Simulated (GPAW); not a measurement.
**Cr: optical spectrum from first principles**

Aim: the dielectric function of Cr, and the optical constants that follow from it.

Main program and level: GPAW 26.7.0; DFT, PBE, plane-wave PAW (GPAW data sets), scalar-relativistic, RPA, optical limit.

## (1) The starting structure

It takes space group Im-3m (No. 229, cubic). Conventional cell: a = 2.884 Å, b = 2.884 Å, c = 2.884 Å, α = 90.00°, β = 90.00°, γ = 90.00°. Nearest to Cr lie 8 Cr at 2.50 Å.

## (2) Ground state

First the ground state: is it a metal or has it a gap?

This step: DFT, PBE, plane-wave PAW (GPAW data sets), scalar-relativistic, ground state (GPAW 26.7.0).

The input, gs.py:

```python
from ase import Atoms
from ase.dft.bandgap import bandgap
from gpaw import GPAW, PW, FermiDirac

atoms = Atoms(['Cr'],
              cell=[[-1.441950000000, 1.441950000000, 1.441950000000],
                    [1.441950000000, -1.441950000000, 1.441950000000],
                    [1.441950000000, 1.441950000000, -1.441950000000]],
              scaled_positions=[[0.000000000000, 0.000000000000, 0.000000000000]],
              pbc=[True, True, True])
atoms.set_initial_magnetic_moments([3.0])
atoms.calc = GPAW(mode=PW(450), xc='PBE', kpts={'size': (11, 11, 11), 'gamma': True},
                  occupations=FermiDirac(0.05), maxiter=150, txt='gs.txt')
print('energy (eV)', atoms.get_potential_energy())
print('Fermi level (eV)', atoms.calc.get_fermi_level())
print('valence electrons', atoms.calc.get_number_of_electrons())
print('gap (eV)', bandgap(atoms.calc, output=None)[0])
print('direct gap (eV)', bandgap(atoms.calc, direct=True, output=None)[0])
print('moments', atoms.get_magnetic_moments().round(3).tolist())
atoms.calc.write('gs.gpw')
```

Command:

```console
$ OMP_NUM_THREADS=1 python gs.py
```

Numbers of over 12 decimals in the logs are rounded to 6 here.

Output:

```text
__  _  _
 | _ |_)|_||  |
 |__||  | ||/\| - 26.7.0

Versions:
  Python: 3.12.14
  ASE:    3.29.0
  Numpy:  2.5.5
  Scipy:  1.18.1
  Libxc:  7.0.0

Input parameters:
  mode=PW(ecut=450.000000),
  kpts=MonkhorstPack(size=(11, 11, 11), gamma=True),
  maxiter=150,
  occupations=Occupations(name='fermi-dirac', width=0.05, fixmagmom=False),
  xc=XC(name='PBE')

Diagonalizing LCAO Hamiltonian
Converting LCAO to pw mode

       Cr

Atoms  # Å, Bohr magnetons
|   | symbol |        x |        y |        z |    initial magnetic moments |
| 0 |     Cr | 0.000000 | 0.000000 | 0.000000 | ( 0.0000,  0.0000,  3.0000) |

Unit cell  # Å
| periodic |         x |         y |         z |  lengths |     angles |
|      yes | -1.441950 |  1.441950 |  1.441950 | 2.497531 | 109.471221 |
|      yes |  1.441950 | -1.441950 |  1.441950 | 2.497531 | 109.471221 |
|      yes |  1.441950 |  1.441950 | -1.441950 | 2.497531 | 109.471221 |

Number of symmetries: 48
Symmetry operations  # r_c * U_cc + t_c -> r_c
|    | kind |            matrix            |
|  0 |  σ   |  1, 1, 1,  0, 0,-1,  0,-1, 0 |
|  1 |  C4  |  1, 1, 1,  0, 0,-1, -1, 0, 0 |
|  2 |  C2  |  1, 1, 1,  0,-1, 0,  0, 0,-1 |
|  3 |  S6  |  1, 1, 1,  0,-1, 0, -1, 0, 0 |
|  4 |  S6  |  1, 1, 1, -1, 0, 0,  0, 0,-1 |
|  5 |  C4  |  1, 1, 1, -1, 0, 0,  0,-1, 0 |
|  6 |  E   |  1, 0, 0,  0, 1, 0,  0, 0, 1 |
|  7 |  σ   |  1, 0, 0,  0, 1, 0, -1,-1,-1 |
|  8 |  σ   |  1, 0, 0,  0, 0, 1,  0, 1, 0 |
|  9 |  C3  |  1, 0, 0,  0, 0, 1, -1,-1,-1 |
| 10 |  C3  |  1, 0, 0, -1,-1,-1,  0, 1, 0 |
| 11 |  σ   |  1, 0, 0, -1,-1,-1,  0, 0, 1 |
| 12 |  σ   |  0, 1, 0,  1, 0, 0,  0, 0, 1 |
| 13 |  C2  |  0, 1, 0,  1, 0, 0, -1,-1,-1 |
| 14 |  C3  |  0, 1, 0,  0, 0, 1,  1, 0, 0 |
| 15 |  S4  |  0, 1, 0,  0, 0, 1, -1,-1,-1 |
| 16 |  S4  |  0, 1, 0, -1,-1,-1,  1, 0, 0 |
| 17 |  C3  |  0, 1, 0, -1,-1,-1,  0, 0, 1 |
| 18 |  C3  |  0, 0, 1,  1, 0, 0,  0, 1, 0 |
| 19 |  S4  |  0, 0, 1,  1, 0, 0, -1,-1,-1 |
| 20 |  σ   |  0, 0, 1,  0, 1, 0,  1, 0, 0 |
| 21 |  C3  |  0, 0, 1,  0, 1, 0, -1,-1,-1 |
| 22 |  C2  |  0, 0, 1, -1,-1,-1,  1, 0, 0 |
| 23 |  S4  |  0, 0, 1, -1,-1,-1,  0, 1, 0 |
| 24 |  C4  |  0, 0,-1,  1, 1, 1,  0,-1, 0 |
| 25 |  σ   |  0, 0,-1,  1, 1, 1, -1, 0, 0 |
| 26 |  S6  |  0, 0,-1,  0,-1, 0,  1, 1, 1 |
| 27 |  C2  |  0, 0,-1,  0,-1, 0, -1, 0, 0 |
| 28 |  C4  |  0, 0,-1, -1, 0, 0,  1, 1, 1 |
| 29 |  S6  |  0, 0,-1, -1, 0, 0,  0,-1, 0 |
| 30 |  S6  |  0,-1, 0,  1, 1, 1,  0, 0,-1 |
| 31 |  C4  |  0,-1, 0,  1, 1, 1, -1, 0, 0 |
| 32 |  C4  |  0,-1, 0,  0, 0,-1,  1, 1, 1 |
| 33 |  S6  |  0,-1, 0,  0, 0,-1, -1, 0, 0 |
| 34 |  σ   |  0,-1, 0, -1, 0, 0,  1, 1, 1 |
| 35 |  C2  |  0,-1, 0, -1, 0, 0,  0, 0,-1 |
| 36 |  C2  | -1, 0, 0,  1, 1, 1,  0, 0,-1 |
| 37 |  S6  | -1, 0, 0,  1, 1, 1,  0,-1, 0 |
| 38 |  S6  | -1, 0, 0,  0, 0,-1,  1, 1, 1 |
| 39 |  C2  | -1, 0, 0,  0, 0,-1,  0,-1, 0 |
| 40 |  C2  | -1, 0, 0,  0,-1, 0,  1, 1, 1 |
| 41 |  i   | -1, 0, 0,  0,-1, 0,  0, 0,-1 |
| 42 |  S4  | -1,-1,-1,  1, 0, 0,  0, 1, 0 |
| 43 |  C3  | -1,-1,-1,  1, 0, 0,  0, 0, 1 |
| 44 |  C3  | -1,-1,-1,  0, 1, 0,  1, 0, 0 |
| 45 |  σ   | -1,-1,-1,  0, 1, 0,  0, 0, 1 |
| 46 |  S4  | -1,-1,-1,  0, 0, 1,  1, 0, 0 |
| 47 |  C2  | -1,-1,-1,  0, 0, 1,  0, 1, 0 |

BZ-sampling:
  Number of BZ points: 1331
  Number of IBZ points: 56

  Monkhorst-Pack size: [11, 11, 11]
  Monkhorst-Pack shift: [0, 0, 0]

K-points  # in reciprocal-cell coordinates
|     |                                coordinates |     weight |
|   0 | (  0.00000000,   0.00000000,   0.00000000) | 0.00075131 |
|   1 | (  0.09090909,   0.00000000,   0.00000000) | 0.00901578 |
|   2 | (  0.09090909,   0.09090909,  -0.09090909) | 0.00450789 |
|   3 | (  0.18181818,   0.00000000,  -0.09090909) | 0.01803156 |
|   4 | (  0.18181818,   0.00000000,   0.00000000) | 0.00901578 |
|   5 | (  0.18181818,   0.09090909,  -0.09090909) | 0.01803156 |
|   6 | (  0.18181818,   0.18181818,  -0.18181818) | 0.00450789 |
|   7 | (  0.27272727,  -0.09090909,  -0.09090909) | 0.00601052 |
|   8 | (  0.27272727,   0.00000000,  -0.09090909) | 0.03606311 |
|   9 | (  0.27272727,   0.00000000,   0.00000000) | 0.00901578 |
| ... |                                            |            |
|  55 | (  0.45454545,   0.45454545,   0.45454545) | 0.00601052 |

Plane wave coefficients: 267
Cutoff: 450.000000 eV

Spin-components: 2 (collinear spins)
Bands:           9
Projectors:      6
Spin-degeneracy: 1
Datatype:        complex128

Parallelization:
  kpt:    1
  domain: 1
  band:   1

Density:
  Valence electrons: 6.0
  Components: 2
  Grid points: [14 14 14]
  Charge: 0.0  # |e|

Potential:
  Grid points: [14 14 14]

species:
  Cr:
    name:    Chromium
    id:
    Z:       24.0
    valence: 6
    core:    18
    charge:  0.0  # [|e|]
    compensation charges:
      type: gauss
      rc: 0.35  # [Å]
      lmax: 2
    cutoffs:
      filter: 2.14  # [Å]
      core: 3.04  # [Å]
    projectors
    | kind |    occ | energy [eV] | rcut [Å] |
    |   4s |  1.000 |      -4.007 |    1.164 |
    |   4p |  0.000 |      -0.989 |    1.217 |
    |   3d |  5.000 |      -2.913 |    1.111 |
    |    s |        |      23.205 |    1.164 |
    |    p |        |      26.223 |    1.217 |
    |    d |        |      24.299 |    1.111 |

    Using partial waves for Cr as LCAO basis

Reference energy: -28582.377450  # eV

eigensolver:
  PPCG
  Converge bands: occupied
  niter=2

density mixing:
  MSR1-Mixer
  Pratt-step length: 0.05
  Maximum mixing coefficient: 0.75
  Old densities: 10
  SVD Regularization: 0.005
  Good broyden scale: 1.0
  Trust region scale: 1.0
  Backstep threshold: 4.0
  History deletion threshold: 6.0
  Fourier metric: weight=20.0, sigma=0.015

occupation numbers:
  Fermi-Dirac:
    width: 0.0500  # eV

poisson solver:
  ecut: 3600.000000  # eV

xc functional:
  name: PBE with 2 nearest neighbor stencil

convergence criteria:
- Maximum [total energy] change in last 3 cyles: 0.0005 eV / valence electron
- Maximum integral of absolute [dens]ity change: 0.0001 electrons / valence electron
- Maximum integral of absolute [eigenst]ate change: 4e-08 eV^2 / valence electron
maximum number of iterations: 150

SCF iterations
|iter     |      energy | eigst |  dens |  magmom |
|iter:   1||   -8.402213 | -0.06 |       |  +2.9978|
|iter:   2||   -8.440901 | -2.02 | -0.40 |  +2.9025|
|iter:   3||   -9.267082 | -1.47 | -0.42 |  +0.9457|
|iter:   4||   -9.324724 | -1.39 | -0.83 |  -0.4679|
|iter:   5||   -9.348174 | -2.06 | -1.08 |  -0.0891|
|iter:   6||   -9.351370 | -3.13 | -1.77 |  +0.0686|
|iter:   7||   -9.351165 | -3.52 | -1.99 |  +0.0240|
|iter:   8||   -9.351197c| -4.88 | -2.71 |  +0.0102|
|iter:   9||   -9.351210c| -5.05 | -3.04 |  +0.0027|
|iter:  10||   -9.351212c| -5.62 | -3.42 |  +0.0002|
|iter:  11||   -9.351212c| -6.98 | -4.19c|  +0.0003|
|iter:  12||   -9.351212c| -7.44c| -4.69c|  +0.0002|

Converged in 12 steps
SCF loop duration: 8.463 s (0.705 s/step)
Energy contributions relative to reference atoms: (reference = -28582.377450)

Energy contributions:
  Kinetic:         -19.074437
  Coulomb:          12.432128
  Zero:              0.217391
  External:          0.000000
  Xc:               -2.921553
  Entropy:          -0.009480
  Spinorbit:         0.000000
  ----------------------------
  Free energy:      -9.355952
  Extrapolated:     -9.351212

dipole moment: (-3.567989, -3.567989, -3.567989)  # |e|*Ang

Total magnetic moment: (0.000000, 0.000000, 0.000156)

Local magnetic moments
|        x |        y |        z |
| 0.000000 | 0.000000 | 0.000144 |  # Cr   0

Fermi level: 10.713
Eigenvalues  # (at kpt = [0.000, 0.000, 0.000])
| band index |      eig [eV] | occ [0-1] |      eig [eV] | occ [0-1] |
|          0 |         3.085 |     1.000 |         3.085 |     1.000 |
|          1 |         9.870 |     1.000 |         9.871 |     1.000 |
|          2 |         9.870 |     1.000 |         9.871 |     1.000 |
|          3 |         9.870 |     1.000 |         9.871 |     1.000 |
|          4 |        11.782 |     0.000 |        11.782 |     0.000 |
|          5 |        11.782 |     0.000 |        11.782 |     0.000 |
|          6 |        20.809 |     0.000 |        20.809 |     0.000 |
|          7 |        20.809 |     0.000 |        28.738 |     0.000 |
|          8 |        20.809 |     0.000 |        39.626 |     0.000 |

No gap
No difference between direct/indirect transitions

--- standard output ---
energy (eV) -9.351212
Fermi level (eV) 10.712994
valence electrons 6.0
gap (eV) 0.0
direct gap (eV) 0.0
moments [0.0]
```

Run time: 11 s. Hardware: 1 thread of Arm Neoverse V1, shared host; peak memory 0.12 GiB.

This step gave:

* energy: -9.351 eV
* Fermi energy: 10.71 eV
* electrons: 6

There are states at the Fermi level within the smearing, so the occupations stay smeared and the carriers get a Drude term.

## (3) Bands for the response

The response needs many more empty bands than the density does.

This step: DFT, PBE, plane-wave PAW (GPAW data sets), scalar-relativistic, bands at fixed density (GPAW 26.7.0).

The input, nscf.py:

```python
from ase.dft.bandgap import bandgap
from gpaw import GPAW, FermiDirac

calc = GPAW('gs.gpw').fixed_density(kpts={'size': (24, 24, 24), 'gamma': True}, nbands=19, convergence={'bands': 13},
                                    occupations=FermiDirac(0.05), txt='nscf.txt')
print('gap (eV)', bandgap(calc, output=None)[0])
print('direct gap (eV)', bandgap(calc, direct=True, output=None)[0])
print('top band over the Fermi level (eV)', min(calc.get_eigenvalues(kpt=k)[12] for k in range(len(calc.get_ibz_k_points()))) - calc.get_fermi_level())
calc.write('full.gpw', mode='all')
```

Command:

```console
$ OMP_NUM_THREADS=1 python nscf.py
```

Output:

```text
Diagonalizing LCAO Hamiltonian
Converting LCAO to pw mode
convergence criteria:
- Maximum integral of absolute [eigenst]ate change: 4e-08 eV^2 / valence electron
maximum number of iterations: 150

SCF iterations
|iter     |      energy | eigst |  dens |  magmom |
|iter:   1||             | +2.93 |       |  +0.0002|
|iter:   2||             | +1.41 |       |  +0.0002|
|iter:   3||             | -1.39 |       |  +0.0002|
|iter:   4||             | -3.69 |       |  +0.0002|
|iter:   5||             | -5.66 |       |  +0.0002|
|iter:   6||             | -7.16 |       |  +0.0002|
|iter:   7||             | -8.04c|       |  +0.0002|
SCF steps: 7
  __  _  _
 | _ |_)|_||  |
 |__||  | ||/\| - 26.7.0

Versions:
  Python: 3.12.14
  ASE:    3.29.0
  Numpy:  2.5.5
  Scipy:  1.18.1
  Libxc:  7.0.0

Input parameters:
  mode=PW(ecut=450.000000),
  convergence={'bands': 13},
  gpts=array([14, 14, 14]),
  kpts=MonkhorstPack(size=(24, 24, 24), gamma=True),
  maxiter=150,
  nbands=19,
  occupations=Occupations(name='fermi-dirac', width=0.05, fixmagmom=False),
  parallel={},
  xc=XC(name='PBE')

--- standard output ---
gap (eV) 0.0
direct gap (eV) 0.0
top band over the Fermi level (eV) 16.719708
```

The job ended after 63 s (1 thread; peak memory 0.23 GiB).

## (4) Dielectric function, RPA

Transitions between filled and empty bands, summed over the zone, give the optical response, so mesh, band count and broadening shape it.

The induced potential is part of this response.

This step: DFT, PBE, plane-wave PAW (GPAW data sets), scalar-relativistic, RPA, optical limit (GPAW 26.7.0).

The input, df.py:

```python
from gpaw.response.df import DielectricFunction

df = DielectricFunction('full.gpw', frequencies={'type': 'nonlinear', 'domega0': 0.03, 'omega2': 8},
                        ecut=80,
                        eta=0.2,
                        nbands=13,
                        rate=0.1,
                        txt='df.txt')
for direction in ['x']:
    df.get_dielectric_function(xc='RPA', direction=direction, filename=f'df_{direction}.csv')
```

Command:

```console
$ OMP_NUM_THREADS=1 python df.py
```

Output:

```text
Using integrator: PointIntegrator
NonLinearFrequencyDescriptor(from 0.000 to 31.899 eV, 402 points)
Nonperiodic BCs:  [False False False]
Using integrator: PointIntegrator
NonLinearFrequencyDescriptor(from 0.000 to 31.899 eV, 402 points)
Nonperiodic BCs:  [False False False]
Using integrator: PointIntegrator

Calculating chi0 body with:
    Ground state adapter containing:
    Number of spins: 2
    Number of kpoints: 13824
    Number of irreducible kpoints: 413
    Number of completely occupied states: 2
    Number of partially occupied states: 5

    Linear response parametrization:
    q_c: [0.0, 0.0, 0.0]
    Number of frequency points: 402
    Planewave cutoff: 80.0
    Number of bands: 13
    Number of planewaves: 19
    Broadening (eta): 0.2

Integrating chi0 body.

Symmetries of q_c:
    Direct symmetries (Uq -> q): 48
    Indirect symmetries (TUq -> q): 0
In total 48 allowed symmetries.

413 groups of equivalent kpoints. 97.012442% reduction.

Integral kind: spectral function

Calculating chi0 optical extensions with:
    Ground state adapter containing:
    Number of spins: 2
    Number of kpoints: 13824
    Number of irreducible kpoints: 413
    Number of completely occupied states: 2
    Number of partially occupied states: 5

    Linear response parametrization:
    Number of frequency points: 402
    Planewave cutoff: 80.0
    Number of bands: 13
    Number of planewaves: 19
    Broadening (eta): 0.2
Integrating chi0 head and wings.

Symmetries of q_c:
    Direct symmetries (Uq -> q): 48
    Indirect symmetries (TUq -> q): 0
In total 48 allowed symmetries.

413 groups of equivalent kpoints. 97.012442% reduction.

Integral kind: spectral function wings

Calculating drude chi0 with:
    Number of frequency points:402
    Plasma frequency decay rate: 0.1 eV

    Ground state adapter containing:
    Number of spins: 2
    Number of kpoints: 13824
    Number of irreducible kpoints: 413
    Number of completely occupied states: 2
    Number of partially occupied states: 5

Symmetries of q_c:
    Direct symmetries (Uq -> q): 48
    Indirect symmetries (TUq -> q): 0
In total 48 allowed symmetries.

413 groups of equivalent kpoints. 97.012442% reduction.

Integral kind: intraband
Plasma frequency:
[[5.36-0.j 0.  +0.j 0.  +0.j]
 [0.  +0.j 5.36-0.j 0.  -0.j]
 [0.  +0.j 0.  -0.j 5.36-0.j]]
```

Run time: 17 s. Hardware: 1 thread; peak memory 0.21 GiB.

This step gave:

```
main peak of the optical conductivity above 1 eV, first axis : 15.32 eV
centre of weight of the strongest loss peak in the window    : 8.018 eV
```

The Im ε, E ∥ x has structure finer than the step of the table below, so its rows give means over 0.5 eV, whole bins alone (the curve runs from 0.305 to 16.6 eV). Peaks (eV: height): 15.34: 31.9.

Im ε, E ∥ x against photon energy; means over each step:

photon energy (eV), Im ε, E ∥ x and a bar:
```
      1.0         31 #############################
      1.5         32 ##############################
      2.0         32 ##############################
      2.5         30 #############################
      3.0         29 ###########################
      3.5         20 ###################
      4.0         13 ############
      4.5          8 #######
      5.0          5 ####
      5.5          4 ###
      6.0          5 ####
      6.5          5 ####
      7.0          3 ##
      7.5          2 #
      8.0          2 #
      8.5          1 
      9.0          1 
      9.5          1 
     10.0          2 #
     10.5          2 #
     11.0          3 ##
     11.5          3 ##
     12.0          3 ##
     12.5          4 ##
     13.0          5 ####
     13.5          6 #####
     14.0          7 ######
     14.5          9 ########
     15.0         21 ####################
     15.5         27 #########################
     16.0         12 ###########
```

The Re ε, E ∥ x by photon energy:

| photon energy (eV) | Re ε, E ∥ x |
| --- | --- |
| 0.5 | -57.5 |
| 1.0 | 10.1 |
| 1.5 | 14.2 |
| 2.0 | 8.33 |
| 2.5 | 3.77 |
| 3.0 | -4.36 |
| 3.5 | -8.98 |
| 4.0 | -10.0 |
| 4.5 | -7.53 |
| 5.0 | -4.79 |
| 5.5 | -2.36 |
| 6.0 | 0.135 |
| 6.5 | -1.90 |
| 7.0 | -1.55 |
| 7.5 | -0.666 |
| 8.0 | 0.241 |
| 8.5 | 1.18 |
| 9.0 | 2.07 |
| 9.5 | 3.21 |
| 10.0 | 4.09 |
| 10.5 | 4.40 |
| 11.0 | 4.69 |
| 11.5 | 5.04 |
| 12.0 | 5.33 |
| 12.5 | 6.47 |
| 13.0 | 7.19 |
| 13.5 | 7.34 |
| 14.0 | 7.87 |
| 14.5 | 10.7 |
| 15.0 | 14.5 |
| 15.5 | -9.88 |
| 16.0 | -13.7 |
| 16.5 | -10.3 |

The loss function −Im 1/ε at q → 0, E ∥ x by energy loss; read off at these points:

| energy loss (eV) | loss function −Im 1/ε at q → 0, E ∥ x |
| --- | --- |
| 0.50 | 0.00874 |
| 1.00 | 0.0293 |
| 1.50 | 0.0265 |
| 2.00 | 0.0299 |
| 2.50 | 0.0320 |
| 3.00 | 0.0329 |
| 3.50 | 0.0417 |
| 4.00 | 0.0482 |
| 4.50 | 0.0664 |
| 5.00 | 0.104 |
| 5.50 | 0.189 |
| 5.82 | 0.252 |
| 6.00 | 0.219 |
| 6.50 | 0.170 |
| 7.00 | 0.252 |
| 7.50 | 0.396 |
| 8.00 | 0.580 |
| 8.15 | 0.594 |
| 8.50 | 0.423 |
| 9.00 | 0.190 |
| 9.50 | 0.0959 |
| 10.00 | 0.0879 |
| 10.50 | 0.0908 |
| 11.00 | 0.0890 |
| 11.50 | 0.0884 |
| 12.00 | 0.0814 |
| 12.50 | 0.0640 |
| 13.00 | 0.0652 |
| 13.50 | 0.0670 |
| 14.00 | 0.0632 |
| 14.50 | 0.0457 |
| 15.00 | 0.0320 |
| 15.50 | 0.0317 |
| 16.00 | 0.0358 |
| 16.50 | 0.0416 |

Refractive index n and extinction k against photon energy:

| photon energy (eV) | n | k |
| --- | --- | --- |
| 1 | 4.61 | 3.34 |
| 2 | 4.51 | 3.46 |
| 3 | 3.58 | 4.15 |
| 4 | 1.79 | 3.64 |
| 5 | 1.08 | 2.44 |
| 6 | 1.53 | 1.49 |
| 7 | 1.01 | 1.60 |
| 8 | 0.987 | 0.855 |
| 9 | 1.48 | 0.339 |
| 10 | 2.07 | 0.421 |
| 11 | 2.24 | 0.564 |
| 12 | 2.40 | 0.644 |
| 13 | 2.82 | 0.885 |
| 14 | 3.04 | 1.17 |
| 15 | 4.48 | 2.33 |
| 16 | 1.42 | 3.96 |

The Im ε, E ∥ x has structure finer than the step of the table below, so its rows give means over 0.5 eV, whole bins alone (the curve runs from 0.305 to 16.6 eV). Peaks (eV: height): without local fields 11.33: 20.4; with local fields 15.34: 31.9.

Table of Im ε, E ∥ x by photon energy; means over each step:

| photon energy (eV) | without local fields | with local fields |
| --- | --- | --- |
| 1.0 | 31.2 | 31.2 |
| 1.5 | 31.9 | 31.8 |
| 2.0 | 31.9 | 31.5 |
| 2.5 | 31.1 | 30.5 |
| 3.0 | 28.9 | 28.7 |
| 3.5 | 20.0 | 20.1 |
| 4.0 | 12.9 | 13.1 |
| 4.5 | 7.59 | 7.71 |
| 5.0 | 5.21 | 5.28 |
| 5.5 | 3.86 | 3.93 |
| 6.0 | 4.61 | 4.72 |
| 6.5 | 4.88 | 5.10 |
| 7.0 | 3.10 | 3.26 |
| 7.5 | 2.21 | 2.32 |
| 8.0 | 1.65 | 1.68 |
| 8.5 | 1.36 | 1.28 |
| 9.0 | 1.33 | 1.03 |
| 9.5 | 2.03 | 1.12 |
| 10.0 | 5.23 | 1.73 |
| 10.5 | 9.08 | 2.24 |
| 11.0 | 16.2 | 2.58 |
| 11.5 | 19.8 | 3.06 |
| 12.0 | 18.9 | 3.12 |
| 12.5 | 13.7 | 3.53 |
| 13.0 | 12.3 | 4.98 |
| 13.5 | 11.7 | 6.16 |
| 14.0 | 9.05 | 7.15 |
| 14.5 | 5.83 | 9.10 |
| 15.0 | 4.16 | 21.3 |
| 15.5 | 3.34 | 26.7 |
| 16.0 | 2.70 | 11.8 |

At chosen wavelengths:

| wavelength (nm) | n | k | R (%) | 1/α |
| --- | --- | --- | --- | --- |
| 1550 | 3.89 | 4.001 | 61.0 | 31 nm |
| 800 | 4.95 | 3.240 | 56.9 | 20 nm |
| 633 | 4.54 | 3.467 | 57.5 | 15 nm |
| 532 | 4.31 | 3.560 | 57.8 | 12 nm |
| 405 | 3.42 | 4.204 | 63.2 | 7.7 nm |
| 248 | 1.08 | 2.442 | 58.0 | 8.1 nm |
| 193 | 1.43 | 1.927 | 40.6 | 8.0 nm |

A polished face would reflect 58 % of daylight and look light grey (CIE x = 0.310, y = 0.325 under D65).

## (5) What came out

```yaml
main_peak_of_the_optical_conductivity_above_1_ev_first_axis: 15.3 eV
centre_of_weight_of_the_strongest_loss_peak_in_the_window_first_axis: 8.02 eV
```

What this shows: At this level (PBE, RPA) Cr is a metal; it reflects 58 % at 550 nm. A polished face would reflect 58 % of daylight and look light grey (CIE x = 0.310, y = 0.325 under D65). The carriers' damping of 0.1 eV is typed, not computed; it shapes the response at the lowest energies. The magnetic state comes from one start and need not be the lowest. The sum runs over mesh points, so small or evenly spaced maxima can still be ripples of the mesh. The curves end at 17 eV, about where the summed bands run out. In this version of GPAW the matrix elements of the optical limit are incomplete, which can lower ε − 1 by up to a tenth where first-row anions or d states rule, and shift it by more in d metals. GPAW's carrier term has the form −ωp²/(ω + i·rate)², which damps like twice the rate and fails at low energy, so the curves leave the lowest energies out.

[Machine, clock and banner lines and Python warnings are left out of the logs.]

[Logs are printed without paths, hosts, clocks, repeated set-up lines and the standing remarks that a program may print on its own settings, such as how far it seeks lower states.]

[Hosts, paths, dates, database ids (printed as entryN), source tags and the programs' standing remarks are cut or masked in the printed files.]
